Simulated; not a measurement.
# Grüneisen parameters and expansion of Mg3Sb2 (P-3m1), part 2 of 3

Aim: how the vibrations of Mg3Sb2 shift with volume, and the expansion that follows.

DFT LDA, scalar-relativistic, plane waves, PAW; PAW set soft_1.

So far, highest frequency (cm⁻¹): step 5 (lattice dynamics at this volume, V/V0 1) 274.

The database entry behind the starting cell differs from later determinations by our own check (about 0.5 % long), so it need not match the best structure at ambient conditions.

## Step 8: A cell at another volume, V/V0 0.985

The cell differs from the one that the last finished run ended in (a 4.519 → 4.476 Å, b 4.519 → 4.476 Å, c 7.156 → 7.080 Å).

File input.yaml:

```yaml
crystal:
  lattice:
    - [4.4760113578, 0.0, 0.0]
    - [-2.2380056789, 3.8763395435, 0.0]
    - [0.0, 0.0, 7.0799989505]
  atoms:
    - { symbol: Mg, position: [0.3333333333, 0.6666666667, 0.6322699426] }
    - { symbol: Mg, position: [0.6666666667, 0.3333333333, 0.3677300574] }
    - { symbol: Mg, position: [0.0, 0.0, 0.0] }
    - { symbol: Sb, position: [0.3333333333, 0.6666666667, 0.2246026731] }
    - { symbol: Sb, position: [0.6666666667, 0.3333333333, 0.7753973269] }
kpoints:
  mp_grid: { grid: [10, 10, 6] }
hamiltonian:
  xc: lda
  pseudopotentials: { kind: paw, paw: { folder: soft_1 }, xc_functional: pbe }
scf:
  occupations: { method: gaussian, width: 0.01 }
  lower_state_search: "off"
output:
  forces: true
  stress: true
  eigenvalues: true
relax:
  adjacent_minimum: "off"
  f_tol: 0.001
  max_steps: 60
  cell: { stress_tol: 0.01, fix: [volume] }
```

The run is started by

```console
$ dft run input.yaml --threads 8 --pin off --max-ram 16384MiB --backend cpu --events-out ev --progress --plain --runs-dir out
```

Run time: 12 s. Hardware: 8 threads of Arm Neoverse V1, shared host; peak memory 0.65 GiB.

Step by step:

```csv
step,energy less that of the first step (eV),largest force component (eV/Å),pressure (GPa),volume (Å³)
1,0.0000,0.0368,0.79,122.84
2,0.0000,0.0390,0.71,122.84
3,-0.0002,0.0022,0.75,122.84
4,-0.0002,0.0010,0.75,122.84
5*,-0.0002,0.0010,0.75,122.84
```

Relaxation steps marked * repeat the geometry before them on a plane-wave basis chosen anew for their cell, so energy and pressure can jump there. Relaxation step 2 was tried and not accepted.

Forces are held to the 12 operations that the run works with; a distortion that breaks them can't arise in this run.

```csv
"conventional cell, symmetrised",before,after,change
a (Å),4.476,4.477,+0.0 %
b (Å),4.476,4.477,+0.0 %
c (Å),7.080,7.076,-0.1 %
volume (Å³/atom),24.57,24.57,+0.0 %
```

Final coordinates:

```cif
data_structure
_symmetry_space_group_name_H-M 'P 1'
_symmetry_Int_Tables_number 1
_cell_length_a 4.4772
_cell_length_b 4.4772
_cell_length_c 7.0761
_cell_angle_alpha 90.000
_cell_angle_beta 90.000
_cell_angle_gamma 120.000
_cell_volume 122.84
loop_
_atom_site_label
_atom_site_type_symbol
_atom_site_fract_x
_atom_site_fract_y
_atom_site_fract_z
_atom_site_occupancy
Mg1 Mg 0.33333 0.66667 0.63208 1
Mg2 Mg 0.66667 0.33333 0.36792 1
Mg3 Mg 0.00000 0.00000 0.00000 1
Sb4 Sb 0.33333 0.66667 0.22378 1
Sb5 Sb 0.66667 0.33333 0.77622 1
```

## Step 9: Lattice dynamics at this volume, V/V0 0.985

File input.yaml:

```yaml
crystal:
  lattice:
    - [4.4772382996, 0.0, 0.0]
    - [-2.2386191498, 3.8774021063, 0.0]
    - [0.0, 0.0, 7.0761190782]
  atoms:
    - { symbol: Mg, position: [0.3333333333, 0.6666666667, 0.6320785992] }
    - { symbol: Mg, position: [0.6666666667, 0.3333333333, 0.3679214008] }
    - { symbol: Mg, position: [0.0, 0.0, 0.0] }
    - { symbol: Sb, position: [0.3333333333, 0.6666666667, 0.2237813567] }
    - { symbol: Sb, position: [0.6666666667, 0.3333333333, 0.7762186433] }
kpoints:
  mp_grid: { grid: [10, 10, 6] }
hamiltonian:
  xc: lda
  pseudopotentials: { kind: paw, paw: { folder: soft_1 }, xc_functional: pbe }
scf:
  occupations: { method: gaussian, width: 0.01 }
  lower_state_search: "off"
output:
  eigenvalues: true
phonons:
  method: dfpt
  qmesh: [2, 2, 1]
  temperatures: { t_max: 1000, t_step: 50 }
  qpath:
    path:
      - [[0.0, 0.0, 0.0], [0.5, 0.0, 0.0], [0.33333333, 0.33333333, 0.0], [0.0, 0.0, 0.0], [0.0, 0.0, 0.5], [0.5, 0.0, 0.5], [0.33333333, 0.33333333, 0.5], [0.0, 0.0, 0.5]]
      - [[0.5, 0.0, 0.5], [0.5, 0.0, 0.0]]
      - [[0.33333333, 0.33333333, 0.5], [0.33333333, 0.33333333, 0.0]]
    npoints: 10
```

It took 2.1 min on 8 threads; peak memory 2 GiB.

No mode is imaginary beyond numerical noise at the solved wavevectors. The highest zone-centre mode (no LO–TO term) moved by +1.5 % for a volume change of -1.5 %.

## Step 10: Relaxing at fixed volume, V/V0 1.03

The cell differs from the one that the last finished run ended in (a 4.477 → 4.543 Å, b 4.477 → 4.543 Å, c 7.076 → 7.186 Å).

input.yaml, the sections that differ from step 9:

```yaml
crystal:
  lattice:
    - [4.543161527, 0.0, 0.0]
    - [-2.2715807635, 3.9344932959, 0.0]
    - [0.0, 0.0, 7.1862147506]
  atoms:
    - { symbol: Mg, position: [0.3333333333, 0.6666666667, 0.6322699426] }
    - { symbol: Mg, position: [0.6666666667, 0.3333333333, 0.3677300574] }
    - { symbol: Mg, position: [0.0, 0.0, 0.0] }
    - { symbol: Sb, position: [0.3333333333, 0.6666666667, 0.2246026731] }
    - { symbol: Sb, position: [0.6666666667, 0.3333333333, 0.7753973269] }
output:
  forces: true
  stress: true
  eigenvalues: true
relax:
  adjacent_minimum: "off"
  f_tol: 0.001
  max_steps: 60
  cell: { stress_tol: 0.01, fix: [volume] }
# kpoints, hamiltonian, scf: as in step 9
# phonons: removed
```

Wall time 16 s (8 threads); peak memory 0.67 GiB.

Step by step:

```csv
step,energy less that of the first step (eV),largest force component (eV/Å),pressure (GPa),volume (Å³)
1,0.0000,0.0653,-1.39,128.45
2,-0.0002,0.0567,-1.26,128.45
3,-0.0008,0.0034,-1.32,128.45
4,-0.0008,0.0023,-1.32,128.45
5,-0.0008,0.0010,-1.32,128.45
6,-0.0008,0.0000,-1.32,128.45
7*,-0.0008,0.0000,-1.32,128.45
```

Relaxation steps marked * repeat the geometry before them on a plane-wave basis chosen anew for their cell, so energy and pressure can jump there. Relaxation step 4 was tried and not accepted.

Forces are held to the 12 operations that the run works with; a distortion that breaks them can't arise in this run.

```csv
"conventional cell, symmetrised",before,after,change
a (Å),4.543,4.541,-0.1 %
b (Å),4.543,4.541,-0.1 %
c (Å),7.186,7.195,+0.1 %
volume (Å³/atom),25.69,25.69,+0.0 %
```

The atoms that moved most (Å, as changes of fractional coordinates times the final cell):

```csv
atom,dx,dy,dz,length
Sb4,0.000,0.000,0.012,0.012
Sb5,0.000,0.000,-0.012,0.012
```

Final coordinates:

```xyz
5
Lattice="4.5405 0.0000 0.0000 -2.2703 3.9322 0.0000 0.0000 0.0000 7.1946" Properties=species:S:1:pos:R:3 pbc="T T T"
Mg    0.0000    2.6215    4.5517
Mg    2.2703    1.3107    2.6429
Mg    0.0000    0.0000    0.0000
Sb    0.0000    2.6215    1.6275
Sb    2.2703    1.3107    5.5671
```

## Step 11: Phonons, V/V0 1.03

File input.yaml:

```yaml
crystal:
  lattice:
    - [4.5405155645, 0.0, 0.0]
    - [-2.2702577823, 3.9322018252, 0.0]
    - [0.0, 0.0, 7.1945926516]
  atoms:
    - { symbol: Mg, position: [0.3333333333, 0.6666666667, 0.6326597087] }
    - { symbol: Mg, position: [0.6666666667, 0.3333333333, 0.3673402913] }
    - { symbol: Mg, position: [0.0, 0.0, 0.0] }
    - { symbol: Sb, position: [0.3333333333, 0.6666666667, 0.2262054374] }
    - { symbol: Sb, position: [0.6666666667, 0.3333333333, 0.7737945626] }
kpoints:
  mp_grid: { grid: [10, 10, 6] }
hamiltonian:
  xc: lda
  pseudopotentials: { kind: paw, paw: { folder: soft_1 }, xc_functional: pbe }
scf:
  occupations: { method: gaussian, width: 0.01 }
  lower_state_search: "off"
output:
  eigenvalues: true
phonons:
  method: dfpt
  qmesh: [2, 2, 1]
  temperatures: { t_max: 1000, t_step: 50 }
  qpath:
    path:
      - [[0.0, 0.0, 0.0], [0.5, 0.0, 0.0], [0.33333333, 0.33333333, 0.0], [0.0, 0.0, 0.0], [0.0, 0.0, 0.5], [0.5, 0.0, 0.5], [0.33333333, 0.33333333, 0.5], [0.0, 0.0, 0.5]]
      - [[0.5, 0.0, 0.5], [0.5, 0.0, 0.0]]
      - [[0.33333333, 0.33333333, 0.5], [0.33333333, 0.33333333, 0.0]]
    npoints: 10
```

Run time: 2.3 min. Hardware: 8 threads; peak memory 2.1 GiB; 18 min of CPU time.

No mode is imaginary beyond numerical noise at the solved wavevectors. The highest zone-centre mode (no LO–TO term) moved by -3.0 % for a volume change of +3.0 %.

## Step 12: A cell at another volume, V/V0 0.97

The cell differs from the one that the last finished run ended in (a 4.541 → 4.453 Å, b 4.541 → 4.453 Å, c 7.195 → 7.044 Å).

input.yaml, the sections that differ from step 11:

```yaml
crystal:
  lattice:
    - [4.4531741678, 0.0, 0.0]
    - [-2.2265870839, 3.8565619568, 0.0]
    - [0.0, 0.0, 7.0438758784]
  atoms:
    - { symbol: Mg, position: [0.3333333333, 0.6666666667, 0.6322699426] }
    - { symbol: Mg, position: [0.6666666667, 0.3333333333, 0.3677300574] }
    - { symbol: Mg, position: [0.0, 0.0, 0.0] }
    - { symbol: Sb, position: [0.3333333333, 0.6666666667, 0.2246026731] }
    - { symbol: Sb, position: [0.6666666667, 0.3333333333, 0.7753973269] }
output:
  forces: true
  stress: true
  eigenvalues: true
relax:
  adjacent_minimum: "off"
  f_tol: 0.001
  max_steps: 60
  cell: { stress_tol: 0.01, fix: [volume] }
# kpoints, hamiltonian, scf: as in step 11
# phonons: removed
```

Run time: 13 s. Hardware: 8 threads; peak memory 0.65 GiB.

Step by step:

```csv
step,energy less that of the first step (eV),largest force component (eV/Å),pressure (GPa),volume (Å³)
1,0.0000,0.0747,1.63,120.97
2,0.0002,0.0843,1.48,120.97
3,-0.0009,0.0041,1.55,120.97
4,-0.0009,0.0018,1.55,120.97
5,-0.0009,0.0002,1.55,120.97
6*,-0.0009,0.0002,1.55,120.97
```

Relaxation steps marked * repeat the geometry before them on a plane-wave basis chosen anew for their cell, so energy and pressure can jump there. Relaxation step 2 was tried and not accepted.

Forces are held to the 12 operations that the run works with; a distortion that breaks them can't arise in this run.

```csv
"conventional cell, symmetrised",before,after,change
a (Å),4.453,4.456,+0.1 %
b (Å),4.453,4.456,+0.1 %
c (Å),7.044,7.036,-0.1 %
volume (Å³/atom),24.19,24.19,-0.0 %
```

The atoms that moved most (Å, as changes of fractional coordinates times the final cell):

```csv
atom,dx,dy,dz,length
Sb5,0.000,0.000,0.011,0.011
Sb4,0.000,0.000,-0.011,0.011
```

Final coordinates:

```xyz
5
Lattice="4.4556 0.0000 0.0000 -2.2278 3.8587 0.0000 0.0000 0.0000 7.0362" Properties=species:S:1:pos:R:3 pbc="T T T"
Mg    0.0000    2.5724    4.4457
Mg    2.2278    1.2862    2.5905
Mg    0.0000    0.0000    0.0000
Sb    0.0000    2.5724    1.5691
Sb    2.2278    1.2862    5.4672
```

## Step 13: Phonons, V/V0 0.97

File input.yaml:

```yaml
crystal:
  lattice:
    - [4.4555913519, 0.0, 0.0]
    - [-2.227795676, 3.8586552996, 0.0]
    - [0.0, 0.0, 7.0362352646]
  atoms:
    - { symbol: Mg, position: [0.3333333333, 0.6666666667, 0.6318295403] }
    - { symbol: Mg, position: [0.6666666667, 0.3333333333, 0.3681704597] }
    - { symbol: Mg, position: [0.0, 0.0, 0.0] }
    - { symbol: Sb, position: [0.3333333333, 0.6666666667, 0.2229992691] }
    - { symbol: Sb, position: [0.6666666667, 0.3333333333, 0.7770007309] }
kpoints:
  mp_grid: { grid: [10, 10, 6] }
hamiltonian:
  xc: lda
  pseudopotentials: { kind: paw, paw: { folder: soft_1 }, xc_functional: pbe }
scf:
  occupations: { method: gaussian, width: 0.01 }
  lower_state_search: "off"
output:
  eigenvalues: true
phonons:
  method: dfpt
  qmesh: [2, 2, 1]
  temperatures: { t_max: 1000, t_step: 50 }
  qpath:
    path:
      - [[0.0, 0.0, 0.0], [0.5, 0.0, 0.0], [0.33333333, 0.33333333, 0.0], [0.0, 0.0, 0.0], [0.0, 0.0, 0.5], [0.5, 0.0, 0.5], [0.33333333, 0.33333333, 0.5], [0.0, 0.0, 0.5]]
      - [[0.5, 0.0, 0.5], [0.5, 0.0, 0.0]]
      - [[0.33333333, 0.33333333, 0.5], [0.33333333, 0.33333333, 0.0]]
    npoints: 10
```

Run time: 2.1 min. Hardware: 8 threads; peak memory 2 GiB.

No LO-TO term. Phonon branches along the path, in cm⁻¹:

```csv
point,branch 1,branch 2,branch 3,branch 4,branch 12,branch 13,branch 14,branch 15
Γ,0,0,0,80,234,256,256,258
halfway,23,48,76,76,232,259,262,273
M,29,62,74,81,228,261,276,282
halfway,42,68,74,92,241,264,274,276
K,52,73,73,105,252,268,268,271
halfway,32,54,76,88,236,260,265,274
Γ,0,0,0,80,234,256,256,258
halfway,29,29,53,73,234,256,256,260
A,51,51,58,58,235,256,256,262
halfway,46,64,67,76,233,259,263,269
L,22,68,79,81,230,260,274,284
halfway,55,75,81,82,239,265,271,280
H,75,83,83,83,246,269,269,275
halfway,56,67,68,77,237,261,267,269
A,51,51,58,58,235,256,256,262
jump to L,22,68,79,81,230,260,274,284
halfway,25,65,76,81,229,261,275,283
M,29,62,74,81,228,261,276,282
jump to H,75,83,83,83,246,269,269,275
halfway,60,77,77,96,249,269,269,273
K,52,73,73,105,252,268,268,271
```

No mode is imaginary beyond numerical noise at the solved wavevectors. The highest zone-centre mode (no LO–TO term) moved by +3.1 % for a volume change of -3.0 %.

## Step 14: Relaxing at fixed volume, V/V0 1.05

The cell differs from the one that the last finished run ended in (a 4.456 → 4.572 Å, b 4.456 → 4.572 Å, c 7.036 → 7.232 Å).

input.yaml, the sections that differ from step 13:

```yaml
crystal:
  lattice:
    - [4.5723788028, 0.0, 0.0]
    - [-2.2861894014, 3.959796199, 0.0]
    - [0.0, 0.0, 7.2324296204]
  atoms:
    - { symbol: Mg, position: [0.3333333333, 0.6666666667, 0.6322699426] }
    - { symbol: Mg, position: [0.6666666667, 0.3333333333, 0.3677300574] }
    - { symbol: Mg, position: [0.0, 0.0, 0.0] }
    - { symbol: Sb, position: [0.3333333333, 0.6666666667, 0.2246026731] }
    - { symbol: Sb, position: [0.6666666667, 0.3333333333, 0.7753973269] }
output:
  forces: true
  stress: true
  eigenvalues: true
relax:
  adjacent_minimum: "off"
  f_tol: 0.001
  max_steps: 60
  cell: { stress_tol: 0.01, fix: [volume] }
# kpoints, hamiltonian, scf: as in step 13
# phonons: removed
```

Run time: 14 s. Hardware: 8 threads; peak memory 0.67 GiB.

The relaxation ends with a largest force component of 6.1e-5 eV/Å.

## Step 15: Phonons, V/V0 1.05

File input.yaml:

```yaml
crystal:
  lattice:
    - [4.5677580971, 0.0, 0.0]
    - [-2.2838790486, 3.9557945504, 0.0]
    - [0.0, 0.0, 7.2470695516]
  atoms:
    - { symbol: Mg, position: [0.3333333333, 0.6666666667, 0.6329097205] }
    - { symbol: Mg, position: [0.6666666667, 0.3333333333, 0.3670902795] }
    - { symbol: Mg, position: [0.0, 0.0, 0.0] }
    - { symbol: Sb, position: [0.3333333333, 0.6666666667, 0.2273143799] }
    - { symbol: Sb, position: [0.6666666667, 0.3333333333, 0.7726856201] }
kpoints:
  mp_grid: { grid: [10, 10, 6] }
hamiltonian:
  xc: lda
  pseudopotentials: { kind: paw, paw: { folder: soft_1 }, xc_functional: pbe }
scf:
  occupations: { method: gaussian, width: 0.01 }
  lower_state_search: "off"
output:
  eigenvalues: true
phonons:
  method: dfpt
  qmesh: [2, 2, 1]
  temperatures: { t_max: 1000, t_step: 50 }
  qpath:
    path:
      - [[0.0, 0.0, 0.0], [0.5, 0.0, 0.0], [0.33333333, 0.33333333, 0.0], [0.0, 0.0, 0.0], [0.0, 0.0, 0.5], [0.5, 0.0, 0.5], [0.33333333, 0.33333333, 0.5], [0.0, 0.0, 0.5]]
      - [[0.5, 0.0, 0.5], [0.5, 0.0, 0.0]]
      - [[0.33333333, 0.33333333, 0.5], [0.33333333, 0.33333333, 0.0]]
    npoints: 10
```

Wall time 2.3 min (8 threads); peak memory 2.1 GiB.

No mode is imaginary beyond numerical noise at the solved wavevectors. The highest zone-centre mode (no LO–TO term) moved by -4.9 % for a volume change of +5.0 %.

[end of part 2 of 3]

[Logs are printed without paths, hosts, clocks, repeated set-up lines and the standing remarks that a program may print on its own settings, such as how far it seeks lower states.]

[Hosts, paths, dates, database ids (printed as entryN), source tags and the programs' standing remarks are cut or masked in the printed files.]

[A step with changed settings may run another functional than the one named; its input shows which.]

[Of the runs on displaced cells, only some may be shown.]
